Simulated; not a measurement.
# SrVO3: parallel and opposed starts, part 2 of 2

Wanted: the moments of SrVO3 and the energy of each order that was tried.

Plane-wave spin-polarised DFT; first run at PBE with U = 3.2 eV on V d; each input names its own settings.

So far, largest site moment (μB): step 2 (order 1, typed as ferro +) 0.853; step 3 (order 2, typed as antiferro q=(1/2,1/2,1/2) +−) 0.755.

In doubt: couplings from runs with rigid moments are approximate, which bears on exchange couplings and what follows from them.

### 4. Start 3: antiferro q=(0,1/2,1/2) +−

Level of this step: PBE with U = 3.2 eV on V d; plane-wave spin-polarised DFT, collinear, default PAW files, self-consistent single point.

A self-consistent run from these starting moments shows which magnetic state they lead to.

To compare like with like, the orbital state of the lowest run so far is carried over.

The cell is doubled to 10 atoms to hold this order.

This run holds the same structure in another cell (a 7.682 → 3.841 Å, b 5.432 → 7.682 Å, α 60.0 → 45.0°, β 45.0 → 90.0°, γ 45.0 → 90.0°).

input.yaml reads:

```yaml
crystal:
  lattice:
    - [3.8409, 0.0, 0.0]
    - [0.0, 7.6818, 0.0]
    - [0.0, 3.8409, 3.8409]
  atoms:
    - { symbol: Sr, position: [0.5, 0.0, 0.5] }
    - { symbol: Sr, position: [0.5, 0.5, 0.5] }
    - { symbol: V, position: [0.0, 0.0, 0.0], spin: 2.0 }
    - { symbol: V, position: [0.0, 0.5, 0.0], spin: -2.0 }
    - { symbol: O, position: [0.5, 0.0, 0.0] }
    - { symbol: O, position: [0.5, 0.5, 0.0] }
    - { symbol: O, position: [0.0, 0.25, 0.0] }
    - { symbol: O, position: [0.0, 0.75, 0.0] }
    - { symbol: O, position: [0.0, 0.75, 0.5] }
    - { symbol: O, position: [0.0, 0.25, 0.5] }
magnetization:
  spin_polarized: true
kpoints:
  mp_grid: { grid: [8, 4, 8] }
hamiltonian:
  xc: pbe
  hubbard:
    occupation_matrices:
      a1_more:
        matrix:
          - [0.3268, -0.007, -0.007, 0.0, 0.014]
          - [-0.007, 0.4802, 0.2422, -0.0121, 0.2422]
          - [-0.007, 0.2422, 0.4802, 0.0121, 0.2422]
          - [0.0, -0.0121, 0.0121, 0.3268, 0.0]
          - [0.014, 0.2422, 0.2422, 0.0, 0.4802]
      a1_less:
        matrix:
          - [0.2981, -0.0032, -0.0032, 0.0, 0.0065]
          - [-0.0032, 0.188, -0.0125, -0.0056, -0.0125]
          - [-0.0032, -0.0125, 0.188, 0.0056, -0.0125]
          - [0.0, -0.0056, 0.0056, 0.2981, 0.0]
          - [0.0065, -0.0125, -0.0125, 0.0, 0.188]
    sites:
      - { site: 2, l: d, u_eff: 3.2, starting_ns: [{ spin: up, occupation_matrix: a1_more }, { spin: down, occupation_matrix: a1_less }] }
      - { site: 3, l: d, u_eff: 3.2, starting_ns: [{ spin: up, occupation_matrix: a1_less }, { spin: down, occupation_matrix: a1_more }] }
    projectors: ortho-atomic
scf:
  occupations: { method: fermi_dirac, width: 0.02 }
  lower_state_search: "off"
checkpoint:
  write: ground.run
  compress: false
  write_wavefunctions: false
  write_every: 100000
```

Launch:

```
dft run input.yaml --threads 4 --pin off --max-ram 8192MiB --backend cpu --events-out ev --progress --plain --runs-dir out
```

Numbers of over 12 decimals in the logs are rounded to 6 here.

The program printed:

```text
[...]
Crystal: 10 atoms, lattice volume = 113.326 Å³
Basis set: ecut = 420 eV, 2233 PW (Γ)
Bands: 53, of which v1, the nominal top of the filled ones, is band 41 counted from 1 (40 counted from 0)
Symmetry: 2 space group operations
k-points: 132 of 256
[...]
Starting moments: Σ|m| = 4 μB on 2 of 10 sites
[...]
Free energy (F): -16323.959040 eV
[...]
Internal energy: -16323.958750 eV  (E = F + TS)
E sigma→0 (E₀):  -16323.958895 eV
Entropy (-TS):   -0.000290 eV (-0.029 meV/atom)
Fermi energy:    11.804996 eV
[...]
--- Specified on-site occupations, and those of the state reported ---
  electrons in the specified blocks: 6.5088 specified, 6.4967 found
[...]
Occupation matrices written to <dir>
[key lines of the parts left out:]
SCF converged after 18 iterations
Magnetization: 0.0000 μB (41.0000 up, 41.0000 down)
```

The job ended after 22 s (4 threads of Intel Xeon Platinum 8259CL at 2.50GHz (Skylake/Cascade Lake), shared host; peak memory 1.4 GiB; 84 s of CPU time).

Site moment by atom:

```csv
atom,site moment (μB)
Sr1,0.001
Sr2,-0.001
V3,0.760
V4,-0.760
O5,-0.017
O6,0.017
O7,0.000
O8,0.000
O9,0.000
O10,0.000
```

The run ends antiferromagnetic, with moments up to 0.760 μB, 2.46 meV an atom below the first run in free energy.

### 5. Start 4: antiferro q=(0,0,1/2) +−

To compare like with like, the orbital state of the lowest run so far is carried over.

The cell is doubled to 10 atoms to hold this order.

This run holds the same structure in another cell (b 7.682 → 3.841 Å, c 5.432 → 7.682 Å, α 45.0 → 90.0°).

input.yaml, the sections that differ from step 4:

```yaml
crystal:
  lattice:
    - [3.8409, 0.0, 0.0]
    - [0.0, 3.8409, 0.0]
    - [0.0, 0.0, 7.6818]
  atoms:
    - { symbol: Sr, position: [0.5, 0.5, 0.25] }
    - { symbol: Sr, position: [0.5, 0.5, 0.75] }
    - { symbol: V, position: [0.0, 0.0, 0.0], spin: 2.0 }
    - { symbol: V, position: [0.0, 0.0, 0.5], spin: -2.0 }
    - { symbol: O, position: [0.5, 0.0, 0.0] }
    - { symbol: O, position: [0.5, 0.0, 0.5] }
    - { symbol: O, position: [0.0, 0.5, 0.0] }
    - { symbol: O, position: [0.0, 0.5, 0.5] }
    - { symbol: O, position: [0.0, 0.0, 0.25] }
    - { symbol: O, position: [0.0, 0.0, 0.75] }
kpoints:
  mp_grid: { grid: [8, 8, 4] }
# magnetization, hamiltonian, scf, checkpoint: as in step 4
```

The program printed:

```text
[...]
Crystal: 10 atoms, lattice volume = 113.326 Å³
Basis set: ecut = 420 eV, 2249 PW (Γ)
Bands: 53, of which v1, the nominal top of the filled ones, is band 41 counted from 1 (40 counted from 0)
Symmetry: 4 space group operations
k-points: 78 of 256
[...]
Starting moments: Σ|m| = 4 μB on 2 of 10 sites
[...]
k-point 1 ↑: bands = [... 37 lower, 9.7585, 10.0047, 10.0570, 11.0487, 11.1218, 12.2610, 12.6990, 13.4773, ... 8 higher]
  k-point 2 ↑: bands = [... 37 lower, 9.8030, 9.8986, 9.9081, 11.1261, 11.2905, 12.6781, 12.6988, 13.3728, ... 8 higher]
  k-point 77 ↓: bands = [... 37 lower, 10.0364, 10.4045, 10.5301, 12.0831, 13.3919, 13.6143, 14.3220, 14.7327, ... 8 higher]
Occupation matrices written to <dir>
[key lines of the parts left out:]
SCF converged after 50 iterations
Magnetization: 0.0000 μB (41.0000 up, 41.0000 down)
Free energy (F): -16323.948411 eV
Fermi energy:    11.831913 eV
```

The job ended after 74 s (4 threads; peak memory 1.8 GiB; 4.8 min of CPU time).

The program warns that the typed orbital occupations were not kept in this run.

The run ends antiferromagnetic, with moments up to 0.814 μB, 1.40 meV an atom below the first run in free energy.

### 6. Run 5 (ferro +)

An open shell under U can end in several orbital states, so this order is run again from the occupation matrices of the lowest run so far.

input.yaml reads:

```yaml
crystal:
  lattice:
    - [3.8409, 0.0, 0.0]
    - [0.0, 3.8409, 0.0]
    - [0.0, 0.0, 3.8409]
  atoms:
    - { symbol: Sr, position: [0.5, 0.5, 0.5] }
    - { symbol: V, position: [0.0, 0.0, 0.0], spin: 2.0 }
    - { symbol: O, position: [0.5, 0.0, 0.0] }
    - { symbol: O, position: [0.0, 0.5, 0.0] }
    - { symbol: O, position: [0.0, 0.0, 0.5] }
magnetization:
  spin_polarized: true
kpoints:
  mp_grid: { grid: [8, 8, 8] }
hamiltonian:
  xc: pbe
  hubbard:
    occupation_matrices:
      a1_more:
        matrix:
          - [0.3268, -0.007, -0.007, 0.0, 0.014]
          - [-0.007, 0.4802, 0.2422, -0.0121, 0.2422]
          - [-0.007, 0.2422, 0.4802, 0.0121, 0.2422]
          - [0.0, -0.0121, 0.0121, 0.3268, 0.0]
          - [0.014, 0.2422, 0.2422, 0.0, 0.4802]
      a1_less:
        matrix:
          - [0.2981, -0.0032, -0.0032, 0.0, 0.0065]
          - [-0.0032, 0.188, -0.0125, -0.0056, -0.0125]
          - [-0.0032, -0.0125, 0.188, 0.0056, -0.0125]
          - [0.0, -0.0056, 0.0056, 0.2981, 0.0]
          - [0.0065, -0.0125, -0.0125, 0.0, 0.188]
    sites:
      - { site: 1, l: d, u_eff: 3.2, starting_ns: [{ spin: up, occupation_matrix: a1_more }, { spin: down, occupation_matrix: a1_less }] }
    projectors: ortho-atomic
scf:
  occupations: { method: fermi_dirac, width: 0.02 }
  lower_state_search: "off"
checkpoint:
  write: ground.run
  compress: false
  write_wavefunctions: false
  write_every: 100000
```

The program printed:

```text
[...]
Crystal: 5 atoms, lattice volume = 56.663 Å³
Basis set: ecut = 420 eV, 1141 PW (Γ)
Bands: 27, of which v1, the nominal top of the filled ones, is band 21 counted from 1 (20 counted from 0)
Symmetry: 4 space group operations
k-points: 150 of 512
[...]
Starting moments: Σ|m| = 2 μB on 1 of 5 sites
[...]
Free energy (F): -8161.967207 eV
[...]
Internal energy: -8161.966024 eV  (E = F + TS)
E sigma→0 (E₀):  -8161.966615 eV
Entropy (-TS):   -0.001182 eV (-0.236 meV/atom)
Fermi energy:    11.961600 eV
[...]
--- Specified on-site occupations, and those of the state reported ---
  electrons in the specified blocks: 3.2544 specified, 3.2685 found
[...]
Occupation matrices written to <dir>
[key lines of the parts left out:]
SCF converged after 15 iterations
Magnetization: 1.0000 μB (21.0000 up, 20.0000 down)
```

Wall time 10 s (4 threads); peak memory 0.71 GiB.

The run ends ferromagnetic, with moments up to 0.853 μB.

It ends on the same state as the earlier run of this order.

### 7. Energies of the orders

Lowest of the starts tried; no proof of the ground state. Ranking, by row:

```csv
typed order,final state,order kept,energy over the lowest (meV an atom),energy (meV a magnetic atom),largest moment (μB),net moment (μB a cell),atoms
"antiferro q=(1/2,1/2,1/2) +-",antiferromagnetic,yes,0,0,0.755,0,10
"antiferro q=(0,1/2,1/2) +-",antiferromagnetic,yes,4.011,20.06,0.76,0,10
"antiferro q=(0,0,1/2) +-",antiferromagnetic,yes,5.074,25.37,0.814,0,10
ferro +,ferromagnetic,yes,6.474,32.37,0.853,1,5
```

### 8. Check by the couplings

Couplings from a run on the lowest state (rigid moments), the nearest shells, then any above a tenth of the largest J:

```csv
pair,distance (Å),mean J (meV),range within the shell (meV)
V–V,3.84,-3.48,0
V–V,5.43,0.163,0.14
V–V,6.65,-0.182,0.061
V–V,7.68,0.0956,0
V–V,8.59,-0.0170,0.011
V–V,9.41,0.00495,0
```

With E = −Σ J e·e over ordered pairs, summed pair by pair out to 10.86 Å, the orders cost (meV a magnetic atom):

```csv
typed order,self-consistent,from the couplings
"antiferro q=(1/2,1/2,1/2) +-",0.0,0.0
"antiferro q=(0,1/2,1/2) +-",20.1,19.9
"antiferro q=(0,0,1/2) +-",25.4,31.2
ferro +,32.4,45.5
```

### 9. Summary of results

```yaml
lowest_state_found: antiferromagnetic (typed antiferro q=(1/2,1/2,1/2) +−)
largest_site_moment_in_that_state: 0.755 μB
net_moment_a_cell_in_that_state: 0 μB
next_state: antiferromagnetic, 20.1 meV a magnetic atom higher
```

In words: Of the runs that finished, the antiferromagnetic state from the start «antiferro q=(1/2,1/2,1/2) +−» lies lowest, with moments up to 0.755 μB, 20 meV a magnetic atom below the next, another antiferromagnetic state. Some runs did not keep the orbital occupations they were started from; how far that moves their energies was not tested. The couplings rank the orders as the self-consistent runs do; the largest miss is 13.1 meV, on an order at 32.4 meV.

What this leaves open: Only 4 distinct collinear end states were compared; further patterns, canted and longer-period orders are not in the ranking. The cell is a database entry; whether it is the phase that this substance takes at low temperature was not checked, so the results belong to this structure alone. The program's own search for lower states was off in the run that this rests on.

[Logs and program files are shortened in this print: banners, set-up blocks, solver, clock and traceback lines can be left out without a mark of their own.]

[Logs are printed without paths, hosts, clocks, repeated set-up lines and the standing remarks that a program may print on its own settings, such as how far it seeks lower states.]

[Hosts, paths, dates, database ids (printed as entryN), source tags and the programs' standing remarks are cut or masked in the printed files.]

[Where a cell is said to come from a database of computed structures, the database is the Materials Project.]
